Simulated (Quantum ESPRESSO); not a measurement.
## NaNiO2: which magnetic order is lowest

A self-consistent run ends on one state, which hangs on the start. Several orders of NaNiO2 are started in Quantum ESPRESSO and their energies compared.

Calculated with Quantum ESPRESSO 7.5; LDA; plane waves with GBRV 1.5 LDA potentials, no spin-orbit coupling.

**Measured values to reproduce.**

“Ordering and Spin Waves in NaNiO2 : A Stacked Quantum Ferromagnet” (2004, arxiv:cond-mat/0409727) reports for NaNiO2, monoclinic Jahn-Teller distorted layered structure, by neutron diffraction (30 g polycrystalline, solid-state synthesis in O2): moment (ordered moment per Ni, approximate) about 1 μB [only stated as consistent with modelling of very weak magnetic Bragg peaks; no refined …].

## (1) Set-up

Symmetry: C2/m, No. 12, monoclinic system. Conventional cell: a = 5.330 Å, b = 2.860 Å, c = 5.590 Å, α = 90.00°, β = 110.50°, γ = 90.00°. Na has 6 O at 2.29 to 2.34 Å nearest. Nearest to Ni lie 6 O at 1.95 to 2.17 Å. O has 3 Ni at 1.95 to 2.17 Å and 3 Na at 2.29 to 2.34 Å nearest. Farther neighbours and most contacts between anions are not listed.

The cell comes from the Crystallography Open Database.

## (2) Start 1: ferro +

The signs are those of the starting moments on the seeded atoms, the atoms that are given a moment.

Input file pw.in:

```
&CONTROL
  calculation = 'scf'
  prefix = 'pwscf'
  outdir = './tmp'
  pseudo_dir = './pseudo'
  disk_io = 'nowf'
/
&SYSTEM
  ibrav = 0
  nat = 4
  ntyp = 3
  ecutwfc = 40
  ecutrho = 280
  nbnd = 29
  occupations = 'smearing'
  smearing = 'fd'
  degauss = 0.00367493
  nspin = 2
  starting_magnetization(1) = 0
  starting_magnetization(2) = 0.1111
  starting_magnetization(3) = 0
/
&ELECTRONS
  conv_thr = 8d-09
  electron_maxstep = 150
  mixing_beta = 0.3
/
ATOMIC_SPECIES
Na     22.9898 na_lda_v1.5.uspp.F.UPF
Ni     58.6934 ni_lda_v1.4.uspp.F.UPF
O      15.9990 o_lda_v1.2.uspp.F.UPF
CELL_PARAMETERS angstrom
   2.6650000000   -1.4300000000    0.0000000000
   2.6650000000    1.4300000000    0.0000000000
  -1.9576592612    0.0000000000    5.2359975379
ATOMIC_POSITIONS crystal
Na      0.5000000000    0.5000000000    0.5000000000
Ni      0.0000000000    0.0000000000    0.0000000000
O       0.2780000000    0.2780000000    0.7950000000
O       0.7220000000    0.7220000000    0.2050000000
K_POINTS automatic
8 8 4 0 0 0
```

On the command line:

```sh
$ OMP_NUM_THREADS=1 mpirun -n 4 pw.x -nk 4 -in pw.in > pw.out
```

Output:

```text
Program PWSCF v.7.5 starts

     Message from routine setup:
     using ibrav=0 with symmetry is DISCOURAGED, use correct ibrav instead

     K-points division:     npool     =       4
     Subspace diagonalization in iterative solution of the eigenvalue problem:

     G-vector sticks info
     --------------------
     sticks:   dense  smooth     PW     G-vecs:    dense   smooth      PW
     Sum         613     343    117                21345     9199    1841

     Using Slab Decomposition

     bravais-lattice index     =            0
     lattice parameter (alat)  =       5.7153  a.u.
     unit-cell volume          =     269.3142 (a.u.)^3
     number of atoms/cell      =            4
     number of atomic types    =            3
     number of electrons       =        39.00
     number of Kohn-Sham states=           29
     kinetic-energy cutoff     =      40.0000  Ry
     charge density cutoff     =     280.0000  Ry
     scf convergence threshold =      8.0E-09
     mixing beta               =       0.3000
     number of iterations used =            8  plain     mixing
     Exchange-correlation= SLA  PZ   NOGX NOGC
                           (   1   1   0   0   0   0   0)

     celldm(1)=   5.715328  celldm(2)=   0.000000  celldm(3)=   0.000000
     celldm(4)=   0.000000  celldm(5)=   0.000000  celldm(6)=   0.000000

     crystal axes: (cart. coord. in units of alat)
               a(1) = (   0.881160  -0.472818   0.000000 )
               a(2) = (   0.881160   0.472818   0.000000 )
               a(3) = (  -0.647284   0.000000   1.731239 )

     reciprocal axes: (cart. coord. in units 2 pi/alat)
               b(1) = (  0.567434 -1.057490  0.212155 )
               b(2) = (  0.567434  1.057490  0.212155 )
               b(3) = ( -0.000000  0.000000  0.577621 )

     PseudoPot. # 1 for Na read from file:
     na_lda_v1.5.uspp.F.UPF
     Pseudo is Ultrasoft, Zval =  9.0
     Generated by new atomic code, or converted to UPF format
     Using radial grid of  819 points,  5 beta functions with:
                l(1) =   0
                l(2) =   0
                l(3) =   1
                l(4) =   1
                l(5) =   2
     Q(r) pseudized with  8 coefficients,  rinner =    1.250   1.250   1.250
                                                       1.250   1.250

     PseudoPot. # 2 for Ni read from file:
     ni_lda_v1.4.uspp.F.UPF
     Pseudo is Ultrasoft + core correction, Zval = 18.0
     Generated by new atomic code, or converted to UPF format
     Using radial grid of  865 points,  6 beta functions with:
                l(1) =   0
                l(2) =   0
                l(3) =   1
                l(4) =   1
                l(5) =   2
                l(6) =   2
     Q(r) pseudized with 10 coefficients,  rinner =    0.980   0.980   0.980
                                                       0.980   0.980

     PseudoPot. # 3 for O  read from file:
     o_lda_v1.2.uspp.F.UPF
     Pseudo is Ultrasoft + core correction, Zval =  6.0
     Generated by new atomic code, or converted to UPF format
     Using radial grid of  737 points,  5 beta functions with:
                l(1) =   0
                l(2) =   0
                l(3) =   1
                l(4) =   1
                l(5) =   2
     Q(r) pseudized with  8 coefficients,  rinner =    0.900   0.900   0.900
                                                       0.900   0.900

     atomic species   valence    mass     pseudopotential
     Na                9.00    22.98980     Na( 1.00)
     Ni               18.00    58.69340     Ni( 1.00)
     O                 6.00    15.99900     O ( 1.00)

     Starting magnetic structure
     atomic species   magnetization
     Na              0.000
     Ni              0.111
     O               0.000

      4 Sym. Ops., with inversion, found

   Cartesian axes

     site n.     atom                  positions (alat units)
         1        Na     tau(   1) = (   0.5575183   0.0000000   0.8656197  )
         2        Ni     tau(   2) = (   0.0000000   0.0000000   0.0000000  )
         3        O      tau(   3) = (  -0.0246656  -0.0000000   1.3763353  )
         4        O      tau(   4) = (   1.1397022  -0.0000000   0.3549041  )

     number of k points=    78  Fermi-Dirac smearing, width (Ry)=  0.0037
                       cart. coord. in units 2pi/alat
        k(    1) = (   0.0000000   0.0000000   0.0000000), wk =   0.0039062
        k(    2) = (   0.0000000   0.0000000   0.1444052), wk =   0.0078125
        k(    3) = (   0.0000000   0.0000000  -0.2888104), wk =   0.0039062
        k(    4) = (   0.0709292   0.1321863   0.0265193), wk =   0.0156250
        k(    5) = (   0.0709292   0.1321863   0.1709246), wk =   0.0156250
        [... 73 further k-points ...]

     Dense  grid:    21345 G-vectors     FFT dimensions: (  32,  32,  60)

     Smooth grid:     9199 G-vectors     FFT dimensions: (  24,  24,  45)

     Check: negative core charge=   -0.000009
     Generating pointlists ...
     new r_m :   0.3125 (alat units)  1.7858 (a.u.) for type    1
     new r_m :   0.2662 (alat units)  1.5212 (a.u.) for type    2
     new r_m :   0.2662 (alat units)  1.5212 (a.u.) for type    3

     Initial potential from superposition of free atoms

     starting charge      36.9945, renormalised to      39.0000
     Starting wfcs are   26 randomized atomic wfcs +    3 random wfcs

     Self-consistent Calculation

     iteration #  1     ecut=    40.00 Ry     beta= 0.30
     Davidson diagonalization with overlap
     ethr =  1.00E-02,  avg # of iterations =  5.4

     total energy              =    -498.40326028 Ry
     estimated scf accuracy    <      14.79867971 Ry

     total magnetization       =     1.46 Bohr mag/cell
     absolute magnetization    =     1.57 Bohr mag/cell

     iteration #  2     ecut=    40.00 Ry     beta= 0.30
     Davidson diagonalization with overlap
     ethr =  1.00E-02,  avg # of iterations =  3.0

     total energy              =    -502.06410214 Ry
     estimated scf accuracy    <      10.71638360 Ry

     total magnetization       =     0.28 Bohr mag/cell
     absolute magnetization    =     0.32 Bohr mag/cell

     iteration #  3     ecut=    40.00 Ry     beta= 0.30
     Davidson diagonalization with overlap
     ethr =  1.00E-02,  avg # of iterations =  2.0

     total energy              =    -502.91244722 Ry
     estimated scf accuracy    <       0.21658561 Ry

     total magnetization       =     1.00 Bohr mag/cell
     absolute magnetization    =     1.03 Bohr mag/cell

     [... further iterations left out ...]

     iteration # 10     ecut=    40.00 Ry     beta= 0.30
     Davidson diagonalization with overlap
     ethr =  3.85E-08,  avg # of iterations =  1.1

     total energy              =    -502.94157628 Ry
     estimated scf accuracy    <       0.00000504 Ry

     total magnetization       =     1.00 Bohr mag/cell
     absolute magnetization    =     1.02 Bohr mag/cell

     iteration # 11     ecut=    40.00 Ry     beta= 0.30
     Davidson diagonalization with overlap
     ethr =  1.29E-08,  avg # of iterations =  1.5

     total energy              =    -502.94157732 Ry
     estimated scf accuracy    <       0.00000060 Ry

     total magnetization       =     0.99 Bohr mag/cell
     absolute magnetization    =     1.02 Bohr mag/cell

     iteration # 12     ecut=    40.00 Ry     beta= 0.30
     Davidson diagonalization with overlap
     ethr =  1.53E-09,  avg # of iterations =  1.4

     total energy              =    -502.94157744 Ry
     estimated scf accuracy    <       0.00000002 Ry

     total magnetization       =     0.99 Bohr mag/cell
     absolute magnetization    =     1.02 Bohr mag/cell

     iteration # 13     ecut=    40.00 Ry     beta= 0.30
     Davidson diagonalization with overlap
     ethr =  6.16E-11,  avg # of iterations =  2.0

     Magnetic moment per site  (integrated on atomic sphere of radius R)
     atom   1 (R=0.312)  charge=  7.9742  magn=  0.0046
     atom   2 (R=0.266)  charge= 15.2948  magn=  0.6841
     atom   3 (R=0.266)  charge=  5.2739  magn=  0.1306
     atom   4 (R=0.266)  charge=  5.2739  magn=  0.1306

     End of self-consistent calculation

     Number of k-points >= 100: set verbosity='high' to print the bands.

     the Fermi energy is     9.0711 ev

!    total energy              =    -502.94157749 Ry
     estimated scf accuracy    <          5.6E-09 Ry
     smearing contrib. (-TS)   =      -0.00073376 Ry
     internal energy E=F+TS    =    -502.94084374 Ry

     The total energy is F=E-TS. E is the sum of the following terms:
     one-electron contribution =    -345.85788580 Ry
     hartree contribution      =     191.05931055 Ry
     xc contribution           =     -63.27467124 Ry
     ewald contribution        =    -284.86759724 Ry

     total magnetization       =     0.99 Bohr mag/cell
     absolute magnetization    =     1.02 Bohr mag/cell

     convergence has been achieved in  13 iterations

=------------------------------------------------------------------------------=
   JOB DONE.
=------------------------------------------------------------------------------=
```

Elapsed: 16 s, on 4 MPI ranks of AMD EPYC 9R14 (Zen 4), shared host; peak memory 0.42 GiB; 63 s of CPU time.

Spin moment in the atom's sphere by atom:

| atom | spin moment in the atom's sphere (μB) |
| --- | --- |
| Na1 | 0.005 |
| Ni2 | 0.684 |
| O3 | 0.131 |
| O4 | 0.131 |

This step gave:

```
smearing term TS       : 0.009983 eV
magnetization          : 0.995 μB
absolute magnetization : 1.021 μB
final state            : ferromagnetic
```

Spin density in the ac plane of the conventional cell at fractional y = 0.000, with atoms of Na and Ni and O within 0.2 Å of it.

Values in e/Å³, 15 rows by 15 columns, each cell a mean:
```
2.0 0.8 0.1 0.0 0.0 0.0 0.0 0.0 0.0 0.0 0.0 0.0 0.0 0.1 0.8
0.2 0.1 0.0 0.1 0.2 0.1 0.0 0.0 0.0 0.0 0.0 0.0 0.0 0.1 0.1
0.0 0.0 0.0 0.3 0.3 0.1 0.0 0.0 0.0 0.0 0.0 0.0 0.0 0.0 0.0
0.0 0.0 0.0 0.1 0.2 0.1 0.0 0.0 0.0 0.0 0.0 0.0 0.0 0.0 0.0
0.0 0.0 0.0 0.0 0.1 0.0 0.0 0.0 0.0 0.0 0.0 0.0 0.0 0.0 0.0
0.0 0.0 0.0 0.0 0.0 0.0 0.0 0.0 0.0 0.0 0.0 0.0 0.0 0.0 0.0
0.0 0.0 0.0 0.0 0.0 0.0 0.0 0.0 0.0 0.0 0.0 0.0 0.0 0.0 0.0
0.0 0.0 0.0 0.0 0.0 0.0 0.0 0.0 0.0 0.0 0.0 0.0 0.0 0.0 0.0
0.0 0.0 0.0 0.0 0.0 0.0 0.0 0.0 0.0 0.0 0.0 0.0 0.0 0.0 0.0
0.0 0.0 0.0 0.0 0.0 0.0 0.0 0.0 0.0 0.0 0.0 0.0 0.0 0.0 0.0
0.0 0.0 0.0 0.0 0.0 0.0 0.0 0.0 0.0 0.0 0.1 0.1 0.0 0.0 0.0
0.0 0.0 0.0 0.0 0.0 0.0 0.0 0.0 0.0 0.1 0.2 0.3 0.1 0.0 0.0
0.0 0.0 0.0 0.0 0.0 0.0 0.0 0.0 0.0 0.0 0.2 0.3 0.1 0.0 0.0
0.4 0.3 0.0 0.0 0.0 0.0 0.0 0.0 0.0 0.0 0.1 0.1 0.0 0.1 0.7
2.1 0.5 0.0 0.0 0.0 0.0 0.0 0.0 0.0 0.0 0.0 0.0 0.0 0.3 2.1
```
Columns run along a (5.3 Å), rows up along c (5.6 Å), edges of the conventional cell, whose origin can differ from the input's. Atoms in or near the plane, at fractional coordinates: Na at (0.50, 0.50), Ni at (0.00, 0.00), O at (0.28, 0.80), O at (0.72, 0.20).

Valence density in the ac plane of the conventional cell at fractional y = 0.000, with atoms of Na and Ni and O within 0.2 Å of it. It is the smooth field of the valence electrons, not physical close to the nuclei.

Ten steps, logarithmic in the rise over the least value, from '0' (0 e/Å³) to '9' (37 e/Å³), each cell a mean:
```
951122110000169
421344210000135
113565310000011
013564200000000
012432000000000
001110133200000
000000477400000
000001697300000
000001564100000
000000110012210
000000000245420
000000001466420
221000002455311
763100001333125
983100001111149
```
Columns run along a (5.3 Å), rows up along c (5.6 Å), edges of the conventional cell, whose origin can differ from the input's. Atoms in or near the plane, at fractional coordinates: Na at (0.50, 0.50), Ni at (0.00, 0.00), O at (0.28, 0.80), O at (0.72, 0.20).

(Part 1 of 2 ends here.)

[Logs and program files are shortened in this print: banners, set-up blocks, solver, clock and traceback lines can be left out without a mark of their own.]

[Logs are printed without paths, hosts, clocks, repeated set-up lines and the standing remarks that a program may print on its own settings, such as how far it seeks lower states.]

[Hosts, paths, dates, database ids (printed as entryN), source tags and the programs' standing remarks are cut or masked in the printed files.]

[Where a cell is said to come from a database of computed structures, the database is the Materials Project.]
